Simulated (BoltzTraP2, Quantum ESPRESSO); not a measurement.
# Strain and the band edges of AlAs

What does a small strain do to the gap and valleys of AlAs?

Main program and level: Quantum ESPRESSO 7.5; DFT PBE, scalar-relativistic, plane waves, PseudoDojo norm-conserving pseudopotentials.

**1. The starting structure**

The structure is cubic, space group F-43m (No. 216). Conventional cell: a = 5.661 Å, b = 5.661 Å, c = 5.661 Å, α = 90.00°, β = 90.00°, γ = 90.00°. Al has 4 As at 2.45 Å nearest. Nearest to As lie 4 Al at 2.45 Å. Farther neighbours are not listed.

**2. Ground state**

The self-consistent density of the unstrained cell, on which its band runs build.

Contents of scf.in:

```
&CONTROL
  calculation = 'scf'
  prefix      = 'x'
  outdir      = './tmp'
  pseudo_dir  = './pseudo'
  tprnfor     = .true.
  tstress     = .true.
/
&SYSTEM
  ibrav       = 0
  nat         = 2
  ntyp        = 2
  ecutwfc     = 84.0
  occupations = 'fixed'
  nbnd        = 11
/
&ELECTRONS
  conv_thr         = 1.0d-12
  mixing_beta      = 0.7
  electron_maxstep = 100
/
ATOMIC_SPECIES
 Al     26.9815  Al.upf
 As     74.9216  As.upf
CELL_PARAMETERS angstrom
     0.000000000    2.830400000    2.830400000
     2.830400000    0.000000000    2.830400000
     2.830400000    2.830400000    0.000000000
ATOMIC_POSITIONS crystal
 Al     0.000000000   0.000000000   0.000000000
 As     0.750000000   0.750000000   0.750000000
K_POINTS automatic
 8 8 8 0 0 0
```

Launch:

```sh
> OMP_NUM_THREADS=1 mpirun -n 8 pw.x -nk 8 -in scf.in > scf.out
```

Output:

```text
Program PWSCF v.7.5

     This program is part of the open-source Quantum ESPRESSO suite
     for quantum simulation of materials; please cite
         "P. Giannozzi et al., J. Phys.:Condens. Matter 21 395502 (2009);
         "P. Giannozzi et al., J. Phys.:Condens. Matter 29 465901 (2017);
         "P. Giannozzi et al., J. Chem. Phys. 152 154105 (2020);
     in publications or presentations arising from this work. More details at

     Message from routine setup:
[...]
Total force =     0.000000     Total SCF correction =     0.000000

     Computing stress (Cartesian axis) and pressure

          total   stress  (Ry/bohr**3)                   (kbar)     P=       25.65
   0.00017438  -0.00000000   0.00000000           25.65       -0.00        0.00
  -0.00000000   0.00017438   0.00000000           -0.00       25.65        0.00
  -0.00000000   0.00000000   0.00017438           -0.00        0.00       25.65

     Writing all to output data dir ./tmp/x.save/ :
     XML data file, charge density, pseudopotentials, collected wavefunctions

   JOB DONE.
[key lines of the parts left out:]
!    total energy              =    -216.83966609 Ry
convergence has been achieved in  10 iterations
```

It took 14 s on 8 MPI ranks of Arm Neoverse N1, shared host; peak memory 0.08 GiB.

This step gave:

```
free energy                  : -2950.2540 eV
energy per atom              : -1475.1270 eV
volume per atom              : 22.67 Å³
pressure                     : 2.565 GPa
gap on the ground-state mesh : 1.439 eV
```

At this level the gap is 1.44 eV on the k-mesh of the self-consistent run, which can miss the band edges.

**3. Effective masses**

The curvature is taken from levels at small steps around each extremum, in 13 directions and at two step lengths.

Contents of bands.in:

```
&CONTROL
  verbosity = 'high'
  calculation = 'bands'
  prefix      = 'x'
  outdir      = './tmp'
  pseudo_dir  = './pseudo'
/
&SYSTEM
  nbnd = 17
  ibrav       = 0
  nat         = 2
  ntyp        = 2
  ecutwfc     = 84.0
  occupations = 'fixed'
/
&ELECTRONS
  diago_full_acc = .true.
  diago_thr_init = 1.0d-9
  conv_thr         = 1.0d-12
  mixing_beta      = 0.7
  electron_maxstep = 100
/
ATOMIC_SPECIES
 Al     26.9815  Al.upf
 As     74.9216  As.upf
CELL_PARAMETERS angstrom
     0.000000000    2.830400000    2.830400000
     2.830400000    0.000000000    2.830400000
     2.830400000    2.830400000    0.000000000
ATOMIC_POSITIONS crystal
 Al     0.000000000   0.000000000   0.000000000
 As     0.750000000   0.750000000   0.750000000
K_POINTS crystal
 212
   0.000000000 -0.500000000 -0.500000000 1
   0.000000000 -0.481981114 -0.481981114 1
   0.018018886 -0.500000000 -0.481981114 1
   0.018018886 -0.481981114 -0.500000000 1
   0.012741277 -0.487258723 -0.474517447 1
  -0.012741277 -0.487258723 -0.500000000 1
   0.012741277 -0.474517447 -0.487258723 1
  -0.012741277 -0.500000000 -0.487258723 1
      [... 204 more points cut here ...]
```

Launch:

```sh
> OMP_NUM_THREADS=1 mpirun -n 8 pw.x -nk 8 -in bands.in > bands.out
```

Output:

```text
[banner, memory and clock lines left out]
Program PWSCF v.7.5

     Atomic positions and unit cell read from directory:
     ./tmp/x.save/

     Message from routine setup:
     using ibrav=0 with symmetry is DISCOURAGED, use correct ibrav instead

     G-vector sticks info

     bravais-lattice index     =            0
     lattice parameter (alat)  =       7.5642  a.u.
     unit-cell volume          =     306.0343 (a.u.)^3
     number of atoms/cell      =            2
     number of atomic types    =            2
     number of electrons       =        18.00
[...]
k =-0.6816-0.0000 0.0000 (  3984 PWs)   bands (ev):

   -27.9595 -27.9569 -27.9569 -27.9481 -27.9466  -3.4166   1.0929   4.3334
[...]
19.4805

          k =-0.7071 0.0255-0.0000 (  3984 PWs)   bands (ev):

[...]
19.7790

          k =-0.7071-0.0000 0.0255 (  3984 PWs)   bands (ev):

[...]
19.7790

     [... levels at further points cut ...]
          k = 0.0110-0.0110-0.0110 (  3939 PWs)   bands (ev):

   -27.9588 -27.9588 -27.9588 -27.9475 -27.9475  -5.3670   6.4635   6.4975
     6.4975   8.5758  10.7992  10.8025  10.8025  15.4086  15.5314  15.5314
    17.9493

     XML data file, pseudopotentials, collected wavefunctions
```

It took 67 s on 8 MPI ranks; peak memory 0.08 GiB.

Numbers from this step:

| Quantity | Value |
| --- | --- |
| gap | 1.439 eV |
| least direct gap at the extrema | 2.046 eV |

Principal masses from central differences at 0.008 and 0.03 1/Å; none where several bands meet, where no mass tensor could be fitted or where the gap at the point is too small for a parabola; 0.04 and 0.08 1/Å away from Γ, where the plane-wave count jumps with k. Band extrema:

| band | point | k1 | k2 | k3 | valleys in the zone | degeneracy | E - E_VBM (eV) | direct gap there (eV) | m1 (m_e) | m2 (m_e) | m3 (m_e) | DOS mass of one valley (m_e) | conductivity mass (m_e) | non-parabolicity (1/eV) |
| --- | --- | --- | --- | --- | --- | --- | --- | --- | --- | --- | --- | --- | --- | --- |
| conduction | X | 0 | -0.5 | -0.5 | 3 | 1 | 1.439 | 3.611 | 0.242 | 0.242 | 0.838 | 0.366 | 0.317 | - |
| conduction | Γ | 0 | 0 | 0 | 1 | 1 | 2.046 | 2.046 | 0.114 | 0.114 | 0.114 | 0.114 | 0.114 | 0.63 |
| conduction | L | 0 | 0 | -0.5 | 4 | 1 | 2.144 | 2.968 | 0.146 | 0.146 | 1.6 | 0.324 | 0.209 | - |
| valence | Γ | 0 | 0 | 0 | 1 | 3 | 0 | 2.046 | - | - | - | - | - | - |

The refined gap is 1.439 eV, within a few meV of the value on the ground-state mesh. The valence top is threefold here, which spin–orbit coupling would split.

**4. Ground state of the strained cell: uniform, +1 %**

Uniform scaling of the cell gives the volume potentials and the stiffness against it.

The cell differs from the one that the last finished run ended in (a 4.003 → 4.043 Å, b 4.003 → 4.043 Å, c 4.003 → 4.043 Å).

Edit scf.in of step 2 so:

```diff
@@ -17,3 +17,3 @@
 &ELECTRONS
-  conv_thr         = 1.0d-12
+  conv_thr         = 1.0d-10
   mixing_beta      = 0.7
@@ -25,5 +25,5 @@
 CELL_PARAMETERS angstrom
-     0.000000000    2.830400000    2.830400000
-     2.830400000    0.000000000    2.830400000
-     2.830400000    2.830400000    0.000000000
+     0.000000000    2.858704000    2.858704000
+     2.858704000    0.000000000    2.858704000
+     2.858704000    2.858704000    0.000000000
 ATOMIC_POSITIONS crystal
@@ -32,2 +32,2 @@
 K_POINTS automatic
- 8 8 8 0 0 0
+ 6 6 6 0 0 0
```

Launch:

```sh
> OMP_NUM_THREADS=1 mpirun -n 8 pw.x -nk 8 -in scf.in > scf.out
```

Output:

```text
[banner, memory and clock lines left out]
Program PWSCF v.7.5

     Message from routine setup:
     using ibrav=0 with symmetry is DISCOURAGED, use correct ibrav instead

     G-vector sticks info

     bravais-lattice index     =            0
     lattice parameter (alat)  =       7.6398  a.u.
     unit-cell volume          =     315.3074 (a.u.)^3
     number of atoms/cell      =            2
     number of atomic types    =            2
     number of electrons       =        18.00
[...]
atom    2 type  2   force =     0.00000000    0.00000000    0.00000000

     Total force =     0.000000     Total SCF correction =     0.000000

     Computing stress (Cartesian axis) and pressure

          total   stress  (Ry/bohr**3)                   (kbar)     P=        3.86
   0.00002626   0.00000000  -0.00000000            3.86        0.00       -0.00
   0.00000000   0.00002626   0.00000000            0.00        3.86        0.00
  -0.00000000   0.00000000   0.00002626           -0.00        0.00        3.86

     XML data file, charge density, pseudopotentials, collected wavefunctions
[key lines of the parts left out:]
!    total energy              =    -216.83981913 Ry
convergence has been achieved in   9 iterations
```

Elapsed: 8.3 s, on 8 MPI ranks; peak memory 0.28 GiB; 54 s of CPU time.

The run ends at a pressure of 0.39 GPa.

**5. Strained cell: uniform, +1 %**

The levels at the band extrema in this cell.

Contents of bands.in:

```
&CONTROL
  verbosity = 'high'
  calculation = 'bands'
  prefix      = 'x'
  outdir      = './tmp'
  pseudo_dir  = './pseudo'
/
&SYSTEM
  nbnd = 17
  ibrav       = 0
  nat         = 2
  ntyp        = 2
  ecutwfc     = 84.0
  occupations = 'fixed'
/
&ELECTRONS
  diago_full_acc = .true.
  diago_thr_init = 1.0d-9
  conv_thr         = 1.0d-10
  mixing_beta      = 0.7
  electron_maxstep = 100
/
ATOMIC_SPECIES
 Al     26.9815  Al.upf
 As     74.9216  As.upf
CELL_PARAMETERS angstrom
     0.000000000    2.858704000    2.858704000
     2.858704000    0.000000000    2.858704000
     2.858704000    2.858704000    0.000000000
ATOMIC_POSITIONS crystal
 Al     0.000000000   0.000000000   0.000000000
 As     0.750000000   0.750000000   0.750000000
K_POINTS crystal
 5
   0.000000000  0.500000000  0.500000000 1
   0.500000000  0.000000000  0.500000000 1
   0.500000000  0.500000000  0.000000000 1
   0.000000000  0.000000000  0.000000000 1
   0.000000000  0.000000000  0.000000000 1
```

Launch:

```sh
> OMP_NUM_THREADS=1 mpirun -n 8 pw.x -nk 8 -in bands.in > bands.out
```

Output:

```text
[banner, memory and clock lines left out]
Program PWSCF v.7.5

     Atomic positions and unit cell read from directory:
     ./tmp/x.save/

     Message from routine setup:
     using ibrav=0 with symmetry is DISCOURAGED, use correct ibrav instead

     Message from routine divide_et_impera:
     suboptimal parallelization: some nodes have no k-points

     G-vector sticks info

     bravais-lattice index     =            0
     lattice parameter (alat)  =       7.6398  a.u.
     unit-cell volume          =     315.3074 (a.u.)^3
     number of atoms/cell      =            2
[...]
k = 0.0000 0.7071 0.0000 (  4088 PWs)   bands (ev):

   -28.2704 -28.2681 -28.2681 -28.2603 -28.2591  -3.6564   0.8558   4.0731
[...]
19.1263

          k = 0.0000 0.0000 0.7071 (  4088 PWs)   bands (ev):

[...]
19.1263

          k = 0.0000 0.0000 0.0000 (  4111 PWs)   bands (ev):

[...]
17.5367

     [... levels at further points cut ...]
          k = 0.0000 0.0000 0.0000 (  4111 PWs)   bands (ev):

   -28.2698 -28.2698 -28.2698 -28.2598 -28.2598  -5.5254   6.1796   6.1796
     6.1796   7.9916  10.4220  10.4220  10.4220  14.9110  15.1629  15.1629
    17.5367

     XML data file, pseudopotentials, collected wavefunctions
```

It took 6 s on 8 MPI ranks; peak memory 0.28 GiB.

From the highest filled level of the list; bands 1 to 9 are filled. Levels at the listed points:

| k1 | k2 | k3 | band 7 (eV) | band 8 (eV) | band 9 (eV) | band 10 (eV) | band 11 (eV) | band 12 (eV) |
| --- | --- | --- | --- | --- | --- | --- | --- | --- |
| 0 | 0.5 | 0.5 | -5.324 | -2.107 | -2.107 | 1.486 | 2.298 | 10.09 |
| 0.5 | 0 | 0.5 | -5.324 | -2.107 | -2.107 | 1.486 | 2.298 | 10.09 |
| 0.5 | 0.5 | 0 | -5.324 | -2.107 | -2.107 | 1.486 | 2.298 | 10.09 |
| 0 | 0 | 0 | 0 | 0 | 0 | 1.812 | 4.242 | 4.242 |
| 0 | 0 | 0 | 0 | 0 | 0 | 1.812 | 4.242 | 4.242 |

**6. Ground state of the strained cell: uniform, -1 %**

The same strain reversed: the difference of the two runs gives the linear term.

The cell differs from the one that the last finished run ended in (a 4.043 → 3.963 Å, b 4.043 → 3.963 Å, c 4.043 → 3.963 Å).

Edit scf.in of step 4 so:

```diff
@@ -25,5 +25,5 @@
 CELL_PARAMETERS angstrom
-     0.000000000    2.858704000    2.858704000
-     2.858704000    0.000000000    2.858704000
-     2.858704000    2.858704000    0.000000000
+     0.000000000    2.802096000    2.802096000
+     2.802096000    0.000000000    2.802096000
+     2.802096000    2.802096000    0.000000000
 ATOMIC_POSITIONS crystal
```

Launch:

```sh
> OMP_NUM_THREADS=1 mpirun -n 8 pw.x -nk 8 -in scf.in > scf.out
```

Output:

```text
[banner, memory and clock lines left out]
Program PWSCF v.7.5

     Message from routine setup:
     using ibrav=0 with symmetry is DISCOURAGED, use correct ibrav instead

     G-vector sticks info

     bravais-lattice index     =            0
     lattice parameter (alat)  =       7.4885  a.u.
     unit-cell volume          =     296.9447 (a.u.)^3
     number of atoms/cell      =            2
     number of atomic types    =            2
     number of electrons       =        18.00
[...]
atom    2 type  2   force =     0.00000000    0.00000000    0.00000000

     Total force =     0.000000     Total SCF correction =     0.000000

     Computing stress (Cartesian axis) and pressure

          total   stress  (Ry/bohr**3)                   (kbar)     P=       50.92
   0.00034614   0.00000000  -0.00000000           50.92        0.00       -0.00
   0.00000000   0.00034614  -0.00000000            0.00       50.92       -0.00
  -0.00000000  -0.00000000   0.00034614           -0.00       -0.00       50.92

     XML data file, charge density, pseudopotentials, collected wavefunctions
[key lines of the parts left out:]
!    total energy              =    -216.83654271 Ry
convergence has been achieved in   9 iterations
```

It took 9 s on 8 MPI ranks; peak memory 0.28 GiB; 57 s of CPU time.

The run ends at a pressure of 5.09 GPa.

**7. Strained cell: uniform, -1 %**

Edit bands.in of step 5 so:

```diff
@@ -26,5 +26,5 @@
 CELL_PARAMETERS angstrom
-     0.000000000    2.858704000    2.858704000
-     2.858704000    0.000000000    2.858704000
-     2.858704000    2.858704000    0.000000000
+     0.000000000    2.802096000    2.802096000
+     2.802096000    0.000000000    2.802096000
+     2.802096000    2.802096000    0.000000000
 ATOMIC_POSITIONS crystal
```

Launch:

```sh
> OMP_NUM_THREADS=1 mpirun -n 8 pw.x -nk 8 -in bands.in > bands.out
```

Output:

```text
[banner, memory and clock lines left out]
Program PWSCF v.7.5

     Atomic positions and unit cell read from directory:
     ./tmp/x.save/

     Message from routine setup:
     using ibrav=0 with symmetry is DISCOURAGED, use correct ibrav instead

     Message from routine divide_et_impera:
     suboptimal parallelization: some nodes have no k-points

     G-vector sticks info

     bravais-lattice index     =            0
     lattice parameter (alat)  =       7.4885  a.u.
     unit-cell volume          =     296.9447 (a.u.)^3
     number of atoms/cell      =            2
[...]
k = 0.0000 0.7071 0.0000 (  3892 PWs)   bands (ev):

   -27.6164 -27.6133 -27.6133 -27.6035 -27.6018  -3.1331   1.3119   4.6033
[...]
20.0558

          k = 0.0000 0.0000 0.7071 (  3892 PWs)   bands (ev):

[...]
20.0558

          k = 0.0000 0.0000 0.0000 (  3839 PWs)   bands (ev):

[...]
18.4104

     [... levels at further points cut ...]
          k = 0.0000 0.0000 0.0000 (  3839 PWs)   bands (ev):

   -27.6155 -27.6155 -27.6155 -27.6028 -27.6028  -5.1980   6.8443   6.8443
     6.8443   9.1291  11.1894  11.1894  11.1894  15.9028  15.9497  15.9497
    18.4104

     XML data file, pseudopotentials, collected wavefunctions
```

Elapsed: 4.5 s, on 8 MPI ranks; peak memory 0.28 GiB; 26 s of CPU time.

From the highest filled level of the list; bands 1 to 9 are filled. Levels at the listed points:

| k1 | k2 | k3 | band 7 (eV) | band 8 (eV) | band 9 (eV) | band 10 (eV) | band 11 (eV) | band 12 (eV) |
| --- | --- | --- | --- | --- | --- | --- | --- | --- |
| 0 | 0.5 | 0.5 | -5.532 | -2.241 | -2.241 | 1.382 | 2.302 | 10.56 |
| 0.5 | 0 | 0.5 | -5.532 | -2.241 | -2.241 | 1.382 | 2.302 | 10.56 |
| 0.5 | 0.5 | 0 | -5.532 | -2.241 | -2.241 | 1.382 | 2.302 | 10.56 |
| 0 | 0 | 0 | 0 | 0 | 0 | 2.285 | 4.345 | 4.345 |
| 0 | 0 | 0 | 0 | 0 | 0 | 2.285 | 4.345 | 4.345 |

**8. Ground state of the strained cell: along z, +1 %**

A stretch along z lowers the symmetry: it can split degenerate edges and shift valleys on the z axis against those on x and y.

The cell differs from the one that the last finished run ended in (a 3.963 → 4.023 Å, b 3.963 → 4.023 Å, c 3.963 → 4.003 Å, γ 60.0 → 59.7°).

Edit scf.in of step 6 so:

```diff
@@ -25,5 +25,5 @@
 CELL_PARAMETERS angstrom
-     0.000000000    2.802096000    2.802096000
-     2.802096000    0.000000000    2.802096000
-     2.802096000    2.802096000    0.000000000
+     0.000000000    2.830400000    2.858704000
+     2.830400000    0.000000000    2.858704000
+     2.830400000    2.830400000    0.000000000
 ATOMIC_POSITIONS crystal
```

Launch:

```sh
> OMP_NUM_THREADS=1 mpirun -n 8 pw.x -nk 8 -in scf.in > scf.out
```

Output:

```text
[banner, memory and clock lines left out]
Program PWSCF v.7.5

     Message from routine setup:
     using ibrav=0 with symmetry is DISCOURAGED, use correct ibrav instead

     G-vector sticks info

     bravais-lattice index     =            0
     lattice parameter (alat)  =       7.6021  a.u.
     unit-cell volume          =     309.0946 (a.u.)^3
     number of atoms/cell      =            2
     number of atomic types    =            2
     number of electrons       =        18.00
[...]
atom    2 type  2   force =     0.00000000    0.00000000    0.00000000

     Total force =     0.000000     Total SCF correction =     0.000000

     Computing stress (Cartesian axis) and pressure

          total   stress  (Ry/bohr**3)                   (kbar)     P=       18.17
   0.00013617  -0.00000000   0.00000000           20.03       -0.00        0.00
   0.00000000   0.00013617  -0.00000000            0.00       20.03       -0.00
  -0.00000000   0.00000000   0.00009817           -0.00        0.00       14.44

     XML data file, charge density, pseudopotentials, collected wavefunctions
[key lines of the parts left out:]
!    total energy              =    -216.83931744 Ry
convergence has been achieved in   9 iterations
```

Run time: 14 s. Hardware: 8 MPI ranks; peak memory 0.28 GiB; 91 s of CPU time.

The run ends at a pressure of 1.82 GPa.

**9. Strained cell: along z, +1 %**

Edit bands.in of step 7 so:

```diff
@@ -26,5 +26,5 @@
 CELL_PARAMETERS angstrom
-     0.000000000    2.802096000    2.802096000
-     2.802096000    0.000000000    2.802096000
-     2.802096000    2.802096000    0.000000000
+     0.000000000    2.830400000    2.858704000
+     2.830400000    0.000000000    2.858704000
+     2.830400000    2.830400000    0.000000000
 ATOMIC_POSITIONS crystal
```

Launch:

```sh
> OMP_NUM_THREADS=1 mpirun -n 8 pw.x -nk 8 -in bands.in > bands.out
```

Output:

```text
[banner, memory and clock lines left out]
Program PWSCF v.7.5

     Atomic positions and unit cell read from directory:
     ./tmp/x.save/

     Message from routine setup:
     using ibrav=0 with symmetry is DISCOURAGED, use correct ibrav instead

     Message from routine divide_et_impera:
     suboptimal parallelization: some nodes have no k-points

     G-vector sticks info

     bravais-lattice index     =            0
     lattice parameter (alat)  =       7.6021  a.u.
     unit-cell volume          =     309.0946 (a.u.)^3
     number of atoms/cell      =            2
[...]
k = 0.0000 0.7107 0.0000 (  4012 PWs)   bands (ev):

   -28.0571 -28.0545 -28.0524 -28.0457 -28.0437  -3.4754   1.0258   4.2235
[...]
19.4240

          k = 0.0000 0.0000 0.7036 (  4040 PWs)   bands (ev):

[...]
19.4602

          k = 0.0000 0.0000 0.0000 (  4007 PWs)   bands (ev):

[...]
17.6548

     [... levels at further points cut ...]
          k = 0.0000 0.0000 0.0000 (  4007 PWs)   bands (ev):

   -28.0563 -28.0563 -28.0543 -28.0461 -28.0436  -5.4182   6.3629   6.4125
     6.4125   8.3620  10.6672  10.6672  10.6836  15.2331  15.3279  15.5106
    17.6548

     XML data file, pseudopotentials, collected wavefunctions
```

It took 5.2 s on 8 MPI ranks; peak memory 0.28 GiB; 29 s of CPU time.

From the highest filled level of the list; bands 1 to 9 are filled. Levels at the listed points:

| k1 | k2 | k3 | band 7 (eV) | band 8 (eV) | band 9 (eV) | band 10 (eV) | band 11 (eV) | band 12 (eV) |
| --- | --- | --- | --- | --- | --- | --- | --- | --- |
| 0 | 0.5 | 0.5 | -5.387 | -2.189 | -2.189 | 1.421 | 2.253 | 10.13 |
| 0.5 | 0 | 0.5 | -5.387 | -2.189 | -2.189 | 1.421 | 2.253 | 10.13 |
| 0.5 | 0.5 | 0 | -5.45 | -2.123 | -2.123 | 1.469 | 2.345 | 10.24 |
| 0 | 0 | 0 | -0.0496 | 0 | 0 | 1.949 | 4.255 | 4.255 |
| 0 | 0 | 0 | -0.0496 | 0 | 0 | 1.949 | 4.255 | 4.255 |

(Continued in part 2 of 2.)

[Launcher and loader lines and one remark on files are left out of these logs.]

[Logs are printed without paths, hosts, clocks, repeated set-up lines and the standing remarks that a program may print on its own settings, such as how far it seeks lower states.]

[Hosts, paths, dates, database ids (printed as entryN), source tags and the programs' standing remarks are cut or masked in the printed files.]
